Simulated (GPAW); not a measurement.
**Cost against accuracy in the optics of CaS (Oldhamite)**

How far do the settings move the optical read-outs of CaS (Oldhamite)? The cell comes from an older database entry, whose edges can differ from later determinations, mostly by under a per cent.

Calculated with GPAW 26.7.0; DFT, PBE, plane-wave PAW (GPAW data sets), scalar-relativistic, RPA, optical limit.

The database entry behind the starting cell differs from later determinations by our own check (0.1 to 0.3 % short, probably kX units), so it need not match the best structure at ambient conditions.

**1. The structure**

The structure is cubic, space group Fm-3m (No. 225). Conventional cell: a = 5.686 Å, b = 5.686 Å, c = 5.686 Å, α = 90.00°, β = 90.00°, γ = 90.00°. Nearest to Ca lie 6 S at 2.84 Å. Nearest to S lie 6 Ca at 2.84 Å. Farther neighbours and most contacts between anions are not listed.

Structure file:

```xyz
2
Lattice="0.0000 2.8430 2.8430 2.8430 0.0000 2.8430 2.8430 2.8430 0.0000" Properties=species:S:1:pos:R:3 pbc="T T T"
Ca    0.0000    0.0000    0.0000
S     2.8430    2.8430    2.8430
```

**2. Bands for the response**

At the fixed density, many empty bands are solved on the mesh of the response, since the spectrum sums over them.

This step: DFT, PBE, plane-wave PAW (GPAW data sets), scalar-relativistic, bands at fixed density (GPAW 26.7.0).

The input, nscf.py:

```python
from ase.dft.bandgap import bandgap
from gpaw import GPAW, FermiDirac

calc = GPAW('gs.gpw').fixed_density(kpts={'size': (11, 11, 11), 'gamma': True}, nbands=49, convergence={'bands': 43},
                                    occupations=FermiDirac(0.001), txt='nscf.txt')
print('gap (eV)', bandgap(calc, output=None)[0])
print('direct gap (eV)', bandgap(calc, direct=True, output=None)[0])
print('top band over the Fermi level (eV)', min(calc.get_eigenvalues(kpt=k)[42] for k in range(len(calc.get_ibz_k_points()))) - calc.get_fermi_level())
calc.write('full.gpw', mode='all')
```

Launch:

```
$ OMP_NUM_THREADS=1 python nscf.py
```

Numbers of over 12 decimals in the logs are rounded to 6 here.

Output:

```text
Diagonalizing LCAO Hamiltonian
Converting LCAO to pw mode
convergence criteria:
- Maximum integral of absolute [eigenst]ate change: 4e-08 eV^2 / valence electron
maximum number of iterations: 150

SCF iterations
|iter     |      energy | eigst |  dens |
|iter:   1||             | +3.89 |       |
|iter:   2||             | +2.51 |       |
|iter:   3||             | +1.42 |       |
[...]
|iter:  14||             | -7.08 |       |
|iter:  15||             | -7.35 |       |
|iter:  16||             | -7.60c|       |
SCF steps: 16
  __  _  _
 | _ |_)|_||  |
 |__||  | ||/\| - 26.7.0

Versions:
  Python: 3.12.14
  ASE:    3.29.0
  Numpy:  2.5.5
  Scipy:  1.18.1
  Libxc:  7.0.0

Input parameters:
  mode=PW(ecut=500.0),
  convergence={'bands': 43},
  gpts=array([21, 21, 21]),
  kpts=MonkhorstPack(size=(11, 11, 11), gamma=True),
  maxiter=150,
  nbands=49,
  occupations=Occupations(name='fermi-dirac', width=0.001, fixmagmom=False),
  parallel={},
  xc=XC(name='PBE')

--- standard output ---
gap (eV) 2.400317
direct gap (eV) 3.203351
top band over the Fermi level (eV) 36.877943
```

It took 91 s on 1 thread of Arm Neoverse V1, shared host; peak memory 0.2 GiB.

Read-outs, printed or worked out from the files:

- gap on the k-mesh: 2.400 eV
- direct gap on the mesh: 3.203 eV

**3. Dielectric function, RPA**

Transitions between filled and empty bands, summed over the zone, give the optical response, so mesh, band count and broadening shape it.

The induced potential is part of this response.

This step: DFT, PBE, plane-wave PAW (GPAW data sets), scalar-relativistic, RPA, optical limit (GPAW 26.7.0).

The input, df.py:

```python
from gpaw.response.df import DielectricFunction

df = DielectricFunction('full.gpw', frequencies={'type': 'nonlinear', 'domega0': 0.03, 'omega2': 8},
                        ecut=50,
                        eta=0.15,
                        nbands=43,
                        txt='df.txt')
for direction in ['x']:
    df.get_dielectric_function(xc='RPA', direction=direction, filename=f'df_{direction}.csv')
```

Launch:

```
$ OMP_NUM_THREADS=1 python df.py
```

Output:

```text
Using integrator: PointIntegrator
NonLinearFrequencyDescriptor(from 0.000 to 81.130 eV, 521 points)
Nonperiodic BCs:  [False False False]
Using integrator: PointIntegrator
NonLinearFrequencyDescriptor(from 0.000 to 81.130 eV, 521 points)
Nonperiodic BCs:  [False False False]

Calculating chi0 body with:
    Ground state adapter containing:
    Number of spins: 1
    Number of kpoints: 1331
    Number of irreducible kpoints: 56
    Number of completely occupied states: 8
    Number of partially occupied states: 8

    Linear response parametrization:
    q_c: [0.0, 0.0, 0.0]
[...]
Calculating chi0 optical extensions with:
    Ground state adapter containing:
    Number of spins: 1
    Number of kpoints: 1331
    Number of irreducible kpoints: 56
    Number of completely occupied states: 8
    Number of partially occupied states: 8

    Linear response parametrization:
    Number of frequency points: 521
    Planewave cutoff: 50.0
    Number of bands: 43
    Number of planewaves: 27
    Broadening (eta): 0.15
Integrating chi0 head and wings.

Symmetries of q_c:
    Direct symmetries (Uq -> q): 48
    Indirect symmetries (TUq -> q): 0
In total 48 allowed symmetries.

56 groups of equivalent kpoints. 95.792637% reduction.

Integral kind: spectral function wings
```

Elapsed: 11 s, on 1 thread; peak memory 0.22 GiB.

This step gave:

| Quantity | Value |
| --- | --- |
| electronic dielectric constant ε∞, mean over x, y and z (by symmetry where fewer were run) | 4.694 |
| main peak of Im epsilon, first axis | 5.928 eV |

Values under the direct gap are tails of Lorentzian lines. Im ε, E ∥ x against photon energy; read off at these points:

photon energy (eV), Im ε, E ∥ x and a bar:
```
    0.000       0.00 
    0.250       0.01 
    0.500       0.02 
    0.750       0.03 
    1.000       0.03 
    1.250       0.05 
    1.500       0.06 
    1.750       0.08 
    2.000       0.10 
    2.250       0.13 #
    2.500       0.17 #
    2.750       0.25 #
    3.000       0.46 ##
    3.250       1.04 #####
    3.500       1.83 ########
    3.750       2.35 ###########
    4.000       3.09 ##############
    4.250       3.54 ################
    4.500       4.08 ###################
    4.750       4.37 ####################
    5.000       5.12 #######################
    5.250       5.41 #########################
    5.318       5.51 #########################
    5.500       4.93 ######################
    5.750       5.73 ##########################
    5.918       6.59 ##############################
    6.000       6.49 ##############################
    6.250       5.48 #########################
    6.500       6.16 ############################
    6.602       6.35 #############################
    6.750       6.00 ###########################
    7.000       5.42 #########################
    7.250       5.70 ##########################
    7.438       6.12 ############################
    7.500       6.01 ###########################
    7.750       6.02 ###########################
    8.000       4.66 #####################
    8.250       4.00 ##################
    8.500       3.74 #################
    8.750       3.39 ###############
    9.000       2.80 #############
    9.250       2.46 ###########
    9.500       1.88 #########
    9.750       1.37 ######
   10.000       1.37 ######
   10.250       1.28 ######
   10.500       1.33 ######
   10.750       1.36 ######
   11.000       1.29 ######
   11.250       1.35 ######
   11.500       1.58 #######
   11.750       1.58 #######
   12.000       1.85 ########
   12.181       1.90 #########
   12.250       1.87 #########
   12.500       1.68 ########
   12.750       1.37 ######
   13.000       1.19 #####
   13.250       1.06 #####
   13.500       0.99 #####
   13.750       0.88 ####
```

**4. Scissors of 0.4 eV**

A scissors shift moves all empty bands up rigidly, as a cheap stand-in for the quasiparticle correction.

df.py: that of step 3 with these lines changed.

```diff
@@ -6,2 +6,3 @@
                         nbands=43,
+                        eshift=0.4,
                         txt='df.txt')
```

Launch:

```
$ OMP_NUM_THREADS=1 python df.py
```

Output:

```text
Using integrator: PointIntegrator
NonLinearFrequencyDescriptor(from 0.000 to 81.130 eV, 521 points)
Nonperiodic BCs:  [False False False]
Using integrator: PointIntegrator
NonLinearFrequencyDescriptor(from 0.000 to 81.130 eV, 521 points)
Nonperiodic BCs:  [False False False]

Calculating chi0 body with:
    Ground state adapter containing:
    Number of spins: 1
    Number of kpoints: 1331
    Number of irreducible kpoints: 56
    Number of completely occupied states: 8
    Number of partially occupied states: 8

    Linear response parametrization:
    q_c: [0.0, 0.0, 0.0]
[...]
Calculating chi0 optical extensions with:
    Ground state adapter containing:
    Number of spins: 1
    Number of kpoints: 1331
    Number of irreducible kpoints: 56
    Number of completely occupied states: 8
    Number of partially occupied states: 8

    Linear response parametrization:
    Number of frequency points: 521
    Planewave cutoff: 50.0
    Number of bands: 43
    Number of planewaves: 27
    Broadening (eta): 0.15
Integrating chi0 head and wings.

Symmetries of q_c:
    Direct symmetries (Uq -> q): 48
    Indirect symmetries (TUq -> q): 0
In total 48 allowed symmetries.

56 groups of equivalent kpoints. 95.792637% reduction.

Integral kind: spectral function wings
```

Run time: 12 s. Hardware: 1 thread; peak memory 0.22 GiB.

Numbers from this step:

- electronic dielectric constant ε∞, mean over x, y and z (by symmetry where fewer were run): 4.485
- main peak of Im epsilon, first axis: 6.329 eV

The runs together. The Im ε by photon energy; read off at these points:

| photon energy (eV) | base run | scissors of 0.4 eV |
| --- | --- | --- |
| 0.00 | 0 | 0 |
| 0.50 | 0.0162 | 0.0129 |
| 1.00 | 0.0347 | 0.0272 |
| 1.50 | 0.0589 | 0.0450 |
| 2.00 | 0.0961 | 0.0700 |
| 2.50 | 0.170 | 0.111 |
| 3.00 | 0.456 | 0.199 |
| 3.50 | 1.83 | 0.656 |
| 4.00 | 3.09 | 2.08 |
| 4.50 | 4.08 | 3.33 |
| 5.00 | 5.12 | 4.35 |
| 5.32 | 5.51 | 4.91 |
| 5.50 | 4.93 | 5.20 |
| 5.92 | 6.58 | 4.83 |
| 6.00 | 6.49 | 4.70 |
| 6.33 | 5.42 | 6.60 |
| 6.50 | 6.16 | 6.11 |
| 6.60 | 6.35 | 5.62 |
| 7.00 | 5.42 | 6.36 |
| 7.44 | 6.12 | 5.35 |
| 7.50 | 6.01 | 5.32 |
| 8.00 | 4.66 | 5.93 |
| 8.50 | 3.74 | 4.10 |
| 9.00 | 2.80 | 3.67 |
| 9.50 | 1.88 | 2.69 |
| 10.00 | 1.37 | 1.68 |
| 10.50 | 1.33 | 1.32 |
| 11.00 | 1.29 | 1.31 |
| 11.50 | 1.58 | 1.25 |
| 12.00 | 1.85 | 1.53 |
| 12.18 | 1.90 | 1.62 |
| 12.50 | 1.68 | 1.89 |
| 13.00 | 1.19 | 1.60 |
| 13.50 | 0.990 | 1.17 |

ε∞ goes from 4.69 to 4.49 and the main peak goes from 5.93 to 6.33 eV, at about the same cost with the bands' step included (this step alone took 12 s, against 11 s).

**5. Scissors of 0.8 eV**

The gap is opened by hand; the transitions move up and the static response falls.

df.py: that of step 4 with these lines changed.

```diff
@@ -6,3 +6,3 @@
                         nbands=43,
-                        eshift=0.4,
+                        eshift=0.8,
                         txt='df.txt')
```

Launch:

```
$ OMP_NUM_THREADS=1 python df.py
```

Output:

```text
Using integrator: PointIntegrator
NonLinearFrequencyDescriptor(from 0.000 to 81.130 eV, 521 points)
Nonperiodic BCs:  [False False False]
Using integrator: PointIntegrator
NonLinearFrequencyDescriptor(from 0.000 to 81.130 eV, 521 points)
Nonperiodic BCs:  [False False False]

Calculating chi0 body with:
    Ground state adapter containing:
    Number of spins: 1
    Number of kpoints: 1331
    Number of irreducible kpoints: 56
    Number of completely occupied states: 8
    Number of partially occupied states: 8

    Linear response parametrization:
    q_c: [0.0, 0.0, 0.0]
[...]
Calculating chi0 optical extensions with:
    Ground state adapter containing:
    Number of spins: 1
    Number of kpoints: 1331
    Number of irreducible kpoints: 56
    Number of completely occupied states: 8
    Number of partially occupied states: 8

    Linear response parametrization:
    Number of frequency points: 521
    Planewave cutoff: 50.0
    Number of bands: 43
    Number of planewaves: 27
    Broadening (eta): 0.15
Integrating chi0 head and wings.

Symmetries of q_c:
    Direct symmetries (Uq -> q): 48
    Indirect symmetries (TUq -> q): 0
In total 48 allowed symmetries.

56 groups of equivalent kpoints. 95.792637% reduction.

Integral kind: spectral function wings
```

Wall time 12 s (1 thread); peak memory 0.22 GiB.

This step gave:

| Quantity | Value |
| --- | --- |
| electronic dielectric constant ε∞, mean over x, y and z (by symmetry where fewer were run) | 4.302 |
| main peak of Im epsilon, first axis | 6.730 eV |

The runs together. Im ε against photon energy; read off at these points:

| photon energy (eV) | base run | scissors of 0.8 eV |
| --- | --- | --- |
| 0.00 | 0 | 0 |
| 0.50 | 0.0162 | 0.0105 |
| 1.00 | 0.0347 | 0.0219 |
| 1.50 | 0.0589 | 0.0356 |
| 2.00 | 0.0961 | 0.0535 |
| 2.50 | 0.170 | 0.0800 |
| 3.00 | 0.456 | 0.126 |
| 3.50 | 1.83 | 0.235 |
| 4.00 | 3.09 | 0.925 |
| 4.50 | 4.08 | 2.28 |
| 5.00 | 5.12 | 3.55 |
| 5.32 | 5.51 | 4.16 |
| 5.50 | 4.93 | 4.38 |
| 5.92 | 6.58 | 5.21 |
| 6.00 | 6.49 | 5.33 |
| 6.50 | 6.16 | 5.27 |
| 6.60 | 6.35 | 6.18 |
| 6.71 | 6.06 | 6.59 |
| 7.00 | 5.42 | 5.64 |
| 7.44 | 6.12 | 6.28 |
| 7.50 | 6.01 | 6.11 |
| 8.00 | 4.66 | 5.55 |
| 8.50 | 3.74 | 6.01 |
| 9.00 | 2.80 | 3.99 |
| 9.50 | 1.88 | 3.57 |
| 10.00 | 1.37 | 2.56 |
| 10.50 | 1.33 | 1.47 |
| 11.00 | 1.29 | 1.30 |
| 11.50 | 1.58 | 1.34 |
| 12.00 | 1.85 | 1.31 |
| 12.18 | 1.90 | 1.56 |
| 12.50 | 1.68 | 1.54 |
| 13.00 | 1.19 | 1.91 |
| 13.50 | 0.990 | 1.48 |

ε∞ goes from 4.69 to 4.30 and the main peak goes from 5.93 to 6.73 eV, at about the same cost with the bands' step included (this step alone took 12 s, against 11 s).

**6. Scissors of 1.2 eV**

df.py: that of step 5 with these lines changed.

```diff
@@ -6,3 +6,3 @@
                         nbands=43,
-                        eshift=0.8,
+                        eshift=1.2,
                         txt='df.txt')
```

Launch:

```
$ OMP_NUM_THREADS=1 python df.py
```

Output:

```text
Using integrator: PointIntegrator
NonLinearFrequencyDescriptor(from 0.000 to 81.130 eV, 521 points)
Nonperiodic BCs:  [False False False]
Using integrator: PointIntegrator
NonLinearFrequencyDescriptor(from 0.000 to 81.130 eV, 521 points)
Nonperiodic BCs:  [False False False]

Calculating chi0 body with:
    Ground state adapter containing:
    Number of spins: 1
    Number of kpoints: 1331
    Number of irreducible kpoints: 56
    Number of completely occupied states: 8
    Number of partially occupied states: 8

    Linear response parametrization:
    q_c: [0.0, 0.0, 0.0]
[...]
Calculating chi0 optical extensions with:
    Ground state adapter containing:
    Number of spins: 1
    Number of kpoints: 1331
    Number of irreducible kpoints: 56
    Number of completely occupied states: 8
    Number of partially occupied states: 8

    Linear response parametrization:
    Number of frequency points: 521
    Planewave cutoff: 50.0
    Number of bands: 43
    Number of planewaves: 27
    Broadening (eta): 0.15
Integrating chi0 head and wings.

Symmetries of q_c:
    Direct symmetries (Uq -> q): 48
    Indirect symmetries (TUq -> q): 0
In total 48 allowed symmetries.

56 groups of equivalent kpoints. 95.792637% reduction.

Integral kind: spectral function wings
```

Wall time 12 s (1 thread); peak memory 0.22 GiB.

Numbers from this step:

* electronic dielectric constant ε∞, mean over x, y and z (by symmetry where fewer were run): 4.140
* main peak of Im epsilon, first axis: 7.127 eV

The runs together. Im ε against photon energy; read off at these points:

| photon energy (eV) | base run | scissors of 1.2 eV |
| --- | --- | --- |
| 0.00 | 0 | 0 |
| 0.50 | 0.0162 | 0.00864 |
| 1.00 | 0.0347 | 0.0180 |
| 1.50 | 0.0589 | 0.0288 |
| 2.00 | 0.0961 | 0.0424 |
| 2.50 | 0.170 | 0.0611 |
| 3.00 | 0.456 | 0.0898 |
| 3.50 | 1.83 | 0.142 |
| 4.00 | 3.09 | 0.284 |
| 4.50 | 4.08 | 1.18 |
| 5.00 | 5.12 | 2.50 |
| 5.32 | 5.51 | 3.40 |
| 5.50 | 4.93 | 3.54 |
| 5.92 | 6.58 | 4.38 |
| 6.00 | 6.49 | 4.50 |
| 6.50 | 6.16 | 5.53 |
| 6.60 | 6.35 | 5.41 |
| 7.00 | 5.42 | 6.17 |
| 7.15 | 5.38 | 6.60 |
| 7.44 | 6.12 | 5.54 |
| 7.50 | 6.01 | 5.45 |
| 8.00 | 4.66 | 5.98 |
| 8.50 | 3.74 | 5.91 |
| 9.00 | 2.80 | 5.99 |
| 9.50 | 1.88 | 4.06 |
| 10.00 | 1.37 | 3.25 |
| 10.50 | 1.33 | 2.38 |
| 11.00 | 1.29 | 1.35 |
| 11.50 | 1.58 | 1.30 |
| 12.00 | 1.85 | 1.40 |
| 12.18 | 1.90 | 1.32 |
| 12.50 | 1.68 | 1.45 |
| 13.00 | 1.19 | 1.66 |
| 13.50 | 0.990 | 1.86 |

ε∞ goes from 4.69 to 4.14 and the main peak goes from 5.93 to 7.13 eV, at about the same cost with the bands' step included (this step alone took 12 s, against 11 s).

The most distinct maxima of the Im ε (base run) lie at 5.32, 5.92, 6.60 and 7.44 eV, the highest at 5.92 eV. 

**7. Scissors of 1.6 eV**

df.py: that of step 6 with these lines changed.

```diff
@@ -6,3 +6,3 @@
                         nbands=43,
-                        eshift=1.2,
+                        eshift=1.6,
                         txt='df.txt')
```

Launch:

```
$ OMP_NUM_THREADS=1 python df.py
```

Output:

```text
Using integrator: PointIntegrator
NonLinearFrequencyDescriptor(from 0.000 to 81.130 eV, 521 points)
Nonperiodic BCs:  [False False False]
Using integrator: PointIntegrator
NonLinearFrequencyDescriptor(from 0.000 to 81.130 eV, 521 points)
Nonperiodic BCs:  [False False False]

Calculating chi0 body with:
    Ground state adapter containing:
    Number of spins: 1
    Number of kpoints: 1331
    Number of irreducible kpoints: 56
    Number of completely occupied states: 8
    Number of partially occupied states: 8

    Linear response parametrization:
    q_c: [0.0, 0.0, 0.0]
[...]
Calculating chi0 optical extensions with:
    Ground state adapter containing:
    Number of spins: 1
    Number of kpoints: 1331
    Number of irreducible kpoints: 56
    Number of completely occupied states: 8
    Number of partially occupied states: 8

    Linear response parametrization:
    Number of frequency points: 521
    Planewave cutoff: 50.0
    Number of bands: 43
    Number of planewaves: 27
    Broadening (eta): 0.15
Integrating chi0 head and wings.

Symmetries of q_c:
    Direct symmetries (Uq -> q): 48
    Indirect symmetries (TUq -> q): 0
In total 48 allowed symmetries.

56 groups of equivalent kpoints. 95.792637% reduction.

Integral kind: spectral function wings
```

Elapsed: 12 s, on 1 thread; peak memory 0.22 GiB.

Numbers from this step:

- electronic dielectric constant ε∞, mean over x, y and z (by symmetry where fewer were run): 3.995
- main peak of Im epsilon, first axis: 7.528 eV

(Continued in part 2 of 2.)

[Machine, clock and banner lines and Python warnings are left out of the logs.]

[Logs are printed without paths, hosts, clocks, repeated set-up lines and the standing remarks that a program may print on its own settings, such as how far it seeks lower states.]

[Hosts, paths, dates, database ids (printed as entryN), source tags and the programs' standing remarks are cut or masked in the printed files.]
